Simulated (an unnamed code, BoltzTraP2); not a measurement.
## MgTe: deformation potentials from strained cells

Wanted: volume and shear deformation potentials of MgTe, with elastic constants from the same runs. The cell was relaxed beforehand at this level; its volume lies 4.9 % under that of the starting entry.

Program: the unnamed code. Level of theory: DFT LDA, scalar-relativistic, plane waves, PAW. Results are calculated unless marked as measured.

## Step 1: Set-up

It takes space group Fm-3m (No. 225, cubic). Conventional cell: a = 5.846 Å, b = 5.846 Å, c = 5.846 Å, α = 90.00°, β = 90.00°, γ = 90.00°. Nearest to Mg lie 6 Te at 2.92 Å. Te has 6 Mg at 2.92 Å nearest. Farther neighbours and most contacts between anions are not listed.

## Step 2: Tight relaxation

The runs that follow take small differences, which need a base closer to rest than an ordinary relaxation gives.

input.yaml reads:

```yaml
crystal:
  lattice:
    - [0.0, 2.9229072283, 2.9229072283]
    - [2.9229072283, 0.0, 2.9229072283]
    - [2.9229072283, 2.9229072283, 0.0]
  atoms:
    - { symbol: Mg, position: [0.0, 0.0, 0.0] }
    - { symbol: Te, position: [0.5, 0.5, 0.5] }
kpoints:
  mp_grid: { grid: [10, 10, 10] }
hamiltonian:
  xc: lda
scf:
  occupations: { method: fixed }
output:
  forces: true
  stress: true
  eigenvalues: true
relax:
  adjacent_minimum: "off"
  f_tol: 0.001
  max_steps: 60
  cell: { stress_tol: 0.01 }
```

The run is started by

```bash
> dft run input.yaml --threads 2 --pin off --max-ram 5120MiB --backend cpu --events-out ev --progress --plain --runs-dir out
```

Numbers of over 12 decimals in the logs are rounded to 6 here.

Log:

```text
Engine: dft, x86_64-unknown-linux-gnu
Pseudopotentials: kind: paw
Pseudopotential: Mg, paw, valence charge 10, recommended cutoff 420 eV (normal), Mg.paw
Pseudopotential: Te, paw, valence charge 16, recommended cutoff 420 eV (normal), Te.paw
Functional definition: SPW92
  exchange = slater_x
  correlation = pw_c
Crystal: 2 atoms, lattice volume = 49.943 Å³
Basis set: ecut = 420 eV, 941 PW (Γ)
[...]
--- Relaxed structure (1 steps of the walk, 1 accepted, 1 SCFs on fresh bases) ---
  F+E_penalty+E_count = -8730.49938249 eV   max|allowed force component| = 1.101e-29 eV/Å   (the final SCF, on the basis selected at the relaxed cell)
  cell:  # Å, volume = 49.9431 Å³
    - [0.0, 2.9229072283, 2.9229072283]
    - [2.9229072283, 0.0, 2.9229072283]
    - [2.9229072283, 2.9229072283, 0.0]
  atoms:
    - { symbol: Mg, position: [0.0, 0.0, 0.0] }
    - { symbol: Te, position: [0.5, 0.5, 0.5] }
[key lines of the parts left out:]
SCF converged after 5 iterations
Free energy (F): -8730.499382 eV
Fermi energy:    8.089274 eV
P = ⅓ Tr σ = -0.0033 GPa (-0.033 kbar)
```

Wall time 2 s (2 threads of Intel Xeon Platinum 8375C at 2.90GHz (Ice Lake), shared host); peak memory 0.39 GiB.

Little changed from the start: no atom moved by 0.005 Å and no cell edge by 0.1 %.

This step gave:

```yaml
free_energy: -8730.4994 eV
pressure: -0.003268 GPa
energy_per_atom: -4365.2497 eV
volume_per_atom: 24.97 Å³
vbm_k: 0, 0, 0
cbm_k: 0, -0.5, -0.5
gap_on_the_ground_state_mesh: 0.3900 eV
direct_gap_on_the_ground_state_mesh: 2.333 eV
```

## Step 3: Curvature at the band edges

Central differences along 13 directions give the curvature at each extremum. Two step lengths are used, which the caption names.

input.yaml, the sections that differ from step 2:

```yaml
scf:
  occupations: { method: gaussian, width: 0.01 }
  n_extra_bands: 8
output:
  eigenvalues: true
  eigenstates:
    kpoints:
      - [0.0, -0.5, -0.5]
      - [0.0, -0.496278439, -0.496278439]
      - [0.003721561, -0.5, -0.496278439]
      - [0.003721561, -0.496278439, -0.5]
      - [0.002631541, -0.497368459, -0.494736918]
      - [-0.002631541, -0.497368459, -0.5]
      - [0.002631541, -0.494736918, -0.497368459]
      - [-0.002631541, -0.5, -0.497368459]
      [... 98 more points cut here ...]
checkpoint:
  read: start.run
  write: ck
  compress: false
  write_wavefunctions: false
  write_every: 100000
# crystal, kpoints, hamiltonian: as in step 2
# relax: removed
```

Log:

```text
[...]
Crystal: 2 atoms, lattice volume = 49.943 Å³
Basis set: ecut = 420 eV, 941 PW (Γ)
Bands: 21, of which v1, the nominal top of the filled ones, is band 13 counted from 1 (12 counted from 0)
Symmetry: 48 space group operations
[...]
k-points: 47 of 1000
[...]
--- Band table (eV; the first three rows and the last of 47) ---
  k-point 0: bands = [... 9 lower, -3.6895, 8.0893, 8.0893, 8.0893, 10.4235, 14.1030, 14.1030, 14.1030, ... 4 higher]
  k-point 1: bands = [... 9 lower, -3.5998, 7.1793, 8.0230, 8.0230, 11.1058, 13.9363, 14.2666, 14.2666, ... 4 higher]
  k-point 2: bands = [... 9 lower, -3.3447, 5.6943, 7.8653, 7.8653, 11.5979, 13.8782, 13.8782, 14.3736, ... 4 higher]
  k-point 46: bands = [... 9 lower, -2.0356, 4.3255, 5.0014, 5.2393, 10.9623, 13.4659, 13.9817, 15.6995, ... 4 higher]
[key lines of the parts left out:]
SCF converged after 3 iterations
Free energy (F): -8730.499382 eV
Fermi energy:    8.284292 eV
```

Run time: 2.1 s. Hardware: 2 threads; peak memory 0.39 GiB.

Numbers from this step:

| Property | Result |
| --- | --- |
| gap | 0.3851 eV |
| least direct gap at the extrema | 2.333 eV |

Principal masses from central differences at 0.008 and 0.03 1/Å; none where several bands meet, where no mass tensor could be fitted or where the gap at the point is too small for a parabola. Band extrema:

```csv
band,point,k1,k2,k3,valleys in the zone,degeneracy,E - E_VBM (eV),direct gap there (eV),m1 (m_e),m2 (m_e),m3 (m_e),DOS mass of one valley (m_e),conductivity mass (m_e),non-parabolicity (1/eV)
conduction,X,0,-0.5,-0.5,3,1,0.3851,2.333,0.165,0.165,0.459,0.232,0.21,-
valence,Γ-K 0.17,0,0.0645,-0.0645,12,1,0,3.108,0.183,0.634,7.29,0.946,0.418,-
```

The refined gap is 0.385 eV, 5 meV under the value on the ground-state mesh, which misses an extremum. Spin–orbit coupling is left out, and with these heavy atoms it can move the edges and change the masses.

## Step 4: Strained cell: uniform, +0.5 %

Uniform scaling of the cell gives the volume potentials and the stiffness against it.

The cell differs from the one that the last finished run ended in (a 4.134 → 4.154 Å, b 4.134 → 4.154 Å, c 4.134 → 4.154 Å).

input.yaml reads:

```yaml
crystal:
  lattice:
    - [0.0, 2.9375217644, 2.9375217644]
    - [2.9375217644, 0.0, 2.9375217644]
    - [2.9375217644, 2.9375217644, 0.0]
  atoms:
    - { symbol: Mg, position: [0.0, 0.0, 0.0] }
    - { symbol: Te, position: [0.5, 0.5, 0.5] }
kpoints:
  mp_grid: { grid: [8, 8, 8] }
hamiltonian:
  xc: lda
scf:
  occupations: { method: gaussian, width: 0.01 }
  n_extra_bands: 6
output:
  forces: true
  stress: true
  eigenvalues: true
  eigenstates:
    kpoints:
      - [0.0, 0.5, 0.5]
      - [0.5, 0.0, 0.5]
      - [0.5, 0.5, 0.0]
      - [0.0, -0.064499168, 0.064499168]
      - [-0.064499168, 0.0, 0.064499168]
      - [-0.064499168, 0.064499168, 0.0]
      - [-0.064499168, -0.128998337, -0.064499168]
      - [-0.064499168, -0.064499168, -0.128998337]
      - [-0.128998337, -0.064499168, -0.064499168]
  write_potential: true
  volumetric_format: npy
```

Log:

```text
[...]
Crystal: 2 atoms, lattice volume = 50.696 Å³
Basis set: ecut = 420 eV, 965 PW (Γ)
Bands: 19, of which v1, the nominal top of the filled ones, is band 13 counted from 1 (12 counted from 0)
Symmetry: 48 space group operations
[...]
k-points: 29 of 512
[...]
k-point 0: bands = [... 9 lower, -3.8012, 7.8885, 7.8885, 7.8885, 10.1221, 13.9140, 13.9140, 13.9140, ... 2 higher]
  k-point 1: bands = [... 9 lower, -3.6654, 6.6259, 7.7918, 7.7918, 11.0198, 13.7420, 14.0863, 14.0863, ... 2 higher]
  k-point 2: bands = [... 9 lower, -3.2944, 4.8194, 7.5865, 7.5865, 11.3314, 13.2841, 13.2841, 14.4765, ... 2 higher]
  k-point 28: bands = [... 9 lower, -2.1954, 4.5097, 4.5097, 5.0220, 11.1887, 13.1959, 14.3290, 14.3290, ... 2 higher]
[key lines of the parts left out:]
SCF converged after 6 iterations
Free energy (F): -8730.496317 eV
Fermi energy:    8.079001 eV
P = ⅓ Tr σ = -0.7657 GPa (-7.657 kbar)
```

It took 1 s on 2 threads; peak memory 0.37 GiB.

From the run's Fermi level; bands 1 to 13 are filled. Levels at the listed points:

```csv
k1,k2,k3,band 11 (eV),band 12 (eV),band 13 (eV),band 14 (eV),band 15 (eV),band 16 (eV)
0,0.5,0.5,-4.459,-2.092,-2.092,0.1905,2.805,9.98
0.5,0,0.5,-4.459,-2.092,-2.092,0.1905,2.805,9.98
0.5,0.5,0,-4.459,-2.092,-2.092,0.1905,2.805,9.98
0,-0.0645,0.0645,-1.1,-0.4323,-0.1851,2.827,5.537,5.968
-0.0645,0,0.0645,-1.1,-0.4323,-0.1851,2.827,5.537,5.968
-0.0645,0.0645,0,-1.1,-0.4323,-0.1851,2.827,5.537,5.968
-0.0645,-0.129,-0.0645,-1.1,-0.4323,-0.1851,2.827,5.537,5.968
-0.0645,-0.0645,-0.129,-1.1,-0.4323,-0.1851,2.827,5.537,5.968
-0.129,-0.0645,-0.0645,-1.1,-0.4323,-0.1851,2.827,5.537,5.968
```

The pressure is -0.77 GPa.

The run ends at a pressure of -0.77 GPa.

## Step 5: Strained cell: uniform, -0.5 %

The same strain reversed: the difference of the two runs gives the linear term.

The cell differs from the one that the last finished run ended in (a 4.154 → 4.113 Å, b 4.154 → 4.113 Å, c 4.154 → 4.113 Å).

input.yaml: that of step 4 with these lines changed.

```diff
@@ -2,5 +2,5 @@
   lattice:
-    - [0.0, 2.9375217644, 2.9375217644]
-    - [2.9375217644, 0.0, 2.9375217644]
-    - [2.9375217644, 2.9375217644, 0.0]
+    - [0.0, 2.9082926922, 2.9082926922]
+    - [2.9082926922, 0.0, 2.9082926922]
+    - [2.9082926922, 2.9082926922, 0.0]
   atoms:
```

Log:

```text
[...]
Crystal: 2 atoms, lattice volume = 49.198 Å³
Basis set: ecut = 420 eV, 941 PW (Γ)
Bands: 19, of which v1, the nominal top of the filled ones, is band 13 counted from 1 (12 counted from 0)
Symmetry: 48 space group operations
[...]
k-points: 29 of 512
[...]
k-point 0: bands = [... 9 lower, -3.5741, 8.2961, 8.2961, 8.2961, 10.7327, 14.2957, 14.2957, 14.2957, ... 2 higher]
  k-point 1: bands = [... 9 lower, -3.4314, 7.0126, 8.1924, 8.1924, 11.6044, 14.1568, 14.4910, 14.4910, ... 2 higher]
  k-point 2: bands = [... 9 lower, -3.0398, 5.1439, 7.9735, 7.9735, 11.8129, 13.7121, 13.7121, 15.0617, ... 2 higher]
  k-point 28: bands = [... 9 lower, -1.8616, 4.7734, 4.7734, 5.3287, 11.6866, 13.6700, 14.7494, 14.7494, ... 2 higher]
[key lines of the parts left out:]
SCF converged after 6 iterations
Free energy (F): -8730.496212 eV
Fermi energy:    8.494527 eV
P = ⅓ Tr σ = 0.8276 GPa (8.276 kbar)
```

It took 1 s on 2 threads; peak memory 0.36 GiB.

From the run's Fermi level; bands 1 to 13 are filled. Levels at the listed points:

```csv
k1,k2,k3,band 11 (eV),band 12 (eV),band 13 (eV),band 14 (eV),band 15 (eV),band 16 (eV)
0,0.5,0.5,-4.638,-2.184,-2.184,0.1984,2.699,10.19
0.5,0,0.5,-4.638,-2.184,-2.184,0.1984,2.699,10.19
0.5,0.5,0,-4.638,-2.184,-2.184,0.1984,2.699,10.19
0,-0.0645,0.0645,-1.117,-0.4547,-0.194,3.011,5.503,5.937
-0.0645,0,0.0645,-1.117,-0.4547,-0.194,3.011,5.503,5.937
-0.0645,0.0645,0,-1.117,-0.4547,-0.194,3.011,5.503,5.937
-0.0645,-0.129,-0.0645,-1.117,-0.4547,-0.194,3.011,5.503,5.937
-0.0645,-0.0645,-0.129,-1.117,-0.4547,-0.194,3.011,5.503,5.937
-0.129,-0.0645,-0.0645,-1.117,-0.4547,-0.194,3.011,5.503,5.937
```

The pressure is 0.83 GPa.

The run ends at a pressure of 0.83 GPa.

## Step 6: Strained cell: along z, +0.5 %

A stretch along z lowers the symmetry: it can split degenerate edges and shift valleys on the z axis against those on x and y.

The cell differs from the one that the last finished run ended in (a 4.113 → 4.144 Å, b 4.113 → 4.144 Å, c 4.113 → 4.134 Å).

input.yaml: that of step 5 with these lines changed.

```diff
@@ -2,5 +2,5 @@
   lattice:
-    - [0.0, 2.9082926922, 2.9082926922]
-    - [2.9082926922, 0.0, 2.9082926922]
-    - [2.9082926922, 2.9082926922, 0.0]
+    - [0.0, 2.9229072283, 2.9375217644]
+    - [2.9229072283, 0.0, 2.9375217644]
+    - [2.9229072283, 2.9229072283, 0.0]
   atoms:
```

Log:

```text
[...]
Crystal: 2 atoms, lattice volume = 50.193 Å³
Basis set: ecut = 420 eV, 949 PW (Γ)
Bands: 19, of which v1, the nominal top of the filled ones, is band 13 counted from 1 (12 counted from 0)
Symmetry: 16 space group operations
[...]
k-points: 59 of 512
[...]
k-point 0: bands = [... 9 lower, -3.7264, 8.0126, 8.0126, 8.0422, 10.3226, 14.0118, 14.0540, 14.0540, ... 2 higher]
  k-point 1: bands = [... 9 lower, -3.5883, 6.7529, 7.9171, 7.9300, 11.2123, 13.8780, 14.1989, 14.2403, ... 2 higher]
  k-point 2: bands = [... 9 lower, -3.2105, 4.9260, 7.7129, 7.7146, 11.4904, 13.3971, 13.4528, 14.6694, ... 2 higher]
  k-point 58: bands = [... 9 lower, -2.1432, 3.6957, 6.1085, 6.1085, 8.4280, 10.9959, 18.2816, 18.2816, ... 2 higher]
[key lines of the parts left out:]
SCF converged after 6 iterations
Free energy (F): -8730.497734 eV
Fermi energy:    8.220847 eV
P = ⅓ Tr σ = -0.2555 GPa (-2.555 kbar)
```

It took 1.6 s on 2 threads; peak memory 0.39 GiB; 2.9 s of CPU time.

From the run's Fermi level; bands 1 to 13 are filled. Levels at the listed points:

```csv
k1,k2,k3,band 11 (eV),band 12 (eV),band 13 (eV),band 14 (eV),band 15 (eV),band 16 (eV)
0,0.5,0.5,-4.522,-2.158,-2.112,0.1788,2.76,9.962
0.5,0,0.5,-4.522,-2.158,-2.112,0.1788,2.76,9.962
0.5,0.5,0,-4.525,-2.112,-2.112,0.2072,2.775,10.06
0,-0.0645,0.0645,-1.104,-0.4545,-0.1891,2.883,5.518,5.946
-0.0645,0,0.0645,-1.104,-0.4545,-0.1891,2.883,5.518,5.946
-0.0645,0.0645,0,-1.124,-0.4257,-0.2012,2.881,5.524,5.968
-0.0645,-0.129,-0.0645,-1.104,-0.4545,-0.1891,2.883,5.518,5.946
-0.0645,-0.0645,-0.129,-1.124,-0.4257,-0.2012,2.881,5.524,5.968
-0.129,-0.0645,-0.0645,-1.104,-0.4545,-0.1891,2.883,5.518,5.946
```

At this level the gap is 0.36 eV on the k-mesh of the self-consistent run, which can miss the band edges.

## Step 7: Strained cell: along z, -0.5 %

The same strain reversed: the difference of the two runs gives the linear term.

The cell differs from the one that the last finished run ended in (a 4.144 → 4.123 Å, b 4.144 → 4.123 Å, γ 59.8 → 60.2°).

input.yaml: that of step 6 with these lines changed.

```diff
@@ -2,4 +2,4 @@
   lattice:
-    - [0.0, 2.9229072283, 2.9375217644]
-    - [2.9229072283, 0.0, 2.9375217644]
+    - [0.0, 2.9229072283, 2.9082926922]
+    - [2.9229072283, 0.0, 2.9082926922]
     - [2.9229072283, 2.9229072283, 0.0]
```

Log:

```text
[...]
Crystal: 2 atoms, lattice volume = 49.693 Å³
Basis set: ecut = 420 eV, 941 PW (Γ)
Bands: 19, of which v1, the nominal top of the filled ones, is band 13 counted from 1 (12 counted from 0)
Symmetry: 16 space group operations
[...]
k-points: 59 of 512
[...]
k-point 0: bands = [... 9 lower, -3.6507, 8.1381, 8.1685, 8.1685, 10.5262, 14.1530, 14.1530, 14.1956, ... 2 higher]
  k-point 1: bands = [... 9 lower, -3.5103, 6.8818, 8.0507, 8.0635, 11.4071, 14.0163, 14.3342, 14.3749, ... 2 higher]
  k-point 2: bands = [... 9 lower, -3.1256, 5.0342, 7.8418, 7.8436, 11.6509, 13.5399, 13.5953, 14.8645, ... 2 higher]
  k-point 58: bands = [... 9 lower, -2.0063, 3.7785, 6.1857, 6.1857, 8.5311, 11.0786, 18.4596, 18.4596, ... 2 higher]
[key lines of the parts left out:]
SCF converged after 6 iterations
Free energy (F): -8730.497702 eV
Fermi energy:    8.349863 eV
P = ⅓ Tr σ = 0.2754 GPa (2.754 kbar)
```

Run time: 1.5 s. Hardware: 2 threads; peak memory 0.4 GiB.

From the run's Fermi level; bands 1 to 13 are filled. Levels at the listed points:

```csv
k1,k2,k3,band 11 (eV),band 12 (eV),band 13 (eV),band 14 (eV),band 15 (eV),band 16 (eV)
0,0.5,0.5,-4.575,-2.164,-2.118,0.21,2.744,10.06
0.5,0,0.5,-4.575,-2.164,-2.118,0.21,2.744,10.06
0.5,0.5,0,-4.571,-2.164,-2.164,0.1812,2.729,10.11
0,-0.0645,0.0645,-1.113,-0.4331,-0.1906,2.952,5.521,5.96
-0.0645,0,0.0645,-1.113,-0.4331,-0.1906,2.952,5.521,5.96
-0.0645,0.0645,0,-1.093,-0.4624,-0.1786,2.954,5.515,5.938
-0.0645,-0.129,-0.0645,-1.113,-0.4331,-0.1906,2.952,5.521,5.96
-0.0645,-0.0645,-0.129,-1.093,-0.4624,-0.1786,2.954,5.515,5.938
-0.129,-0.0645,-0.0645,-1.113,-0.4331,-0.1906,2.952,5.521,5.96
```

The run ends at a pressure of 0.28 GPa.

## Step 8: Strained cell: shear along [111], +0.5 %

A shear along [111] gives the trigonal potential and C44.

The cell differs from the one that the last finished run ended in (a 4.123 → 4.154 Å, b 4.123 → 4.154 Å, c 4.134 → 4.154 Å, α 59.9 → 59.3°, β 59.9 → 59.3°, γ 60.2 → 59.3°).

input.yaml: that of step 7 with these lines changed.

```diff
@@ -2,5 +2,5 @@
   lattice:
-    - [0.0, 2.9229072283, 2.9082926922]
-    - [2.9229072283, 0.0, 2.9082926922]
-    - [2.9229072283, 2.9229072283, 0.0]
+    - [0.0292290723, 2.9375217644, 2.9375217644]
+    - [2.9375217644, 0.0292290723, 2.9375217644]
+    - [2.9375217644, 2.9375217644, 0.0292290723]
   atoms:
```

Log:

```text
[...]
Crystal: 2 atoms, lattice volume = 49.939 Å³
Basis set: ecut = 420 eV, 947 PW (Γ)
Bands: 19, of which v1, the nominal top of the filled ones, is band 13 counted from 1 (12 counted from 0)
Symmetry: 12 space group operations
[...]
k-points: 65 of 512
[...]
k-point 0: bands = [... 9 lower, -3.6877, 7.9871, 8.1439, 8.1439, 10.4200, 13.9661, 14.1780, 14.1780, ... 2 higher]
  k-point 1: bands = [... 9 lower, -3.5472, 6.8486, 7.9093, 8.0368, 11.2937, 13.9796, 14.1981, 14.3431, ... 2 higher]
  k-point 2: bands = [... 9 lower, -3.1622, 5.0065, 7.7057, 7.8103, 11.5427, 13.4376, 13.5142, 14.7618, ... 2 higher]
  k-point 64: bands = [... 9 lower, -2.4832, 2.9174, 7.6040, 7.6040, 11.3544, 12.6394, 12.6394, 14.3424, ... 2 higher]
[key lines of the parts left out:]
SCF converged after 6 iterations
Free energy (F): -8730.496594 eV
Fermi energy:    8.311365 eV
P = ⅓ Tr σ = 0.0088 GPa (0.088 kbar)
```

Run time: 1.7 s. Hardware: 2 threads; peak memory 0.4 GiB; 3.1 s of CPU time.

From the run's Fermi level; bands 1 to 13 are filled. Levels at the listed points:

```csv
k1,k2,k3,band 11 (eV),band 12 (eV),band 13 (eV),band 14 (eV),band 15 (eV),band 16 (eV)
0,0.5,0.5,-4.574,-2.225,-2.1,0.1675,2.729,10.04
0.5,0,0.5,-4.574,-2.225,-2.1,0.1675,2.729,10.04
0.5,0.5,0,-4.574,-2.225,-2.1,0.1675,2.729,10.04
0,-0.0645,0.0645,-1.094,-0.4815,-0.2456,2.871,5.527,5.844
-0.0645,0,0.0645,-1.094,-0.4815,-0.2456,2.871,5.527,5.844
-0.0645,0.0645,0,-1.094,-0.4815,-0.2456,2.871,5.527,5.844
-0.0645,-0.129,-0.0645,-1.181,-0.4675,-0.165,2.902,5.457,6
-0.0645,-0.0645,-0.129,-1.181,-0.4675,-0.165,2.902,5.457,6
-0.129,-0.0645,-0.0645,-1.181,-0.4675,-0.165,2.902,5.457,6
```

The run ends at a pressure of 0.01 GPa.

[end of part 1 of 2]

[Launcher and loader lines and one remark on files are left out of these logs.]

[Logs are printed without paths, hosts, clocks, repeated set-up lines and the standing remarks that a program may print on its own settings, such as how far it seeks lower states.]

[Hosts, paths, dates, database ids (printed as entryN), source tags and the programs' standing remarks are cut or masked in the printed files.]
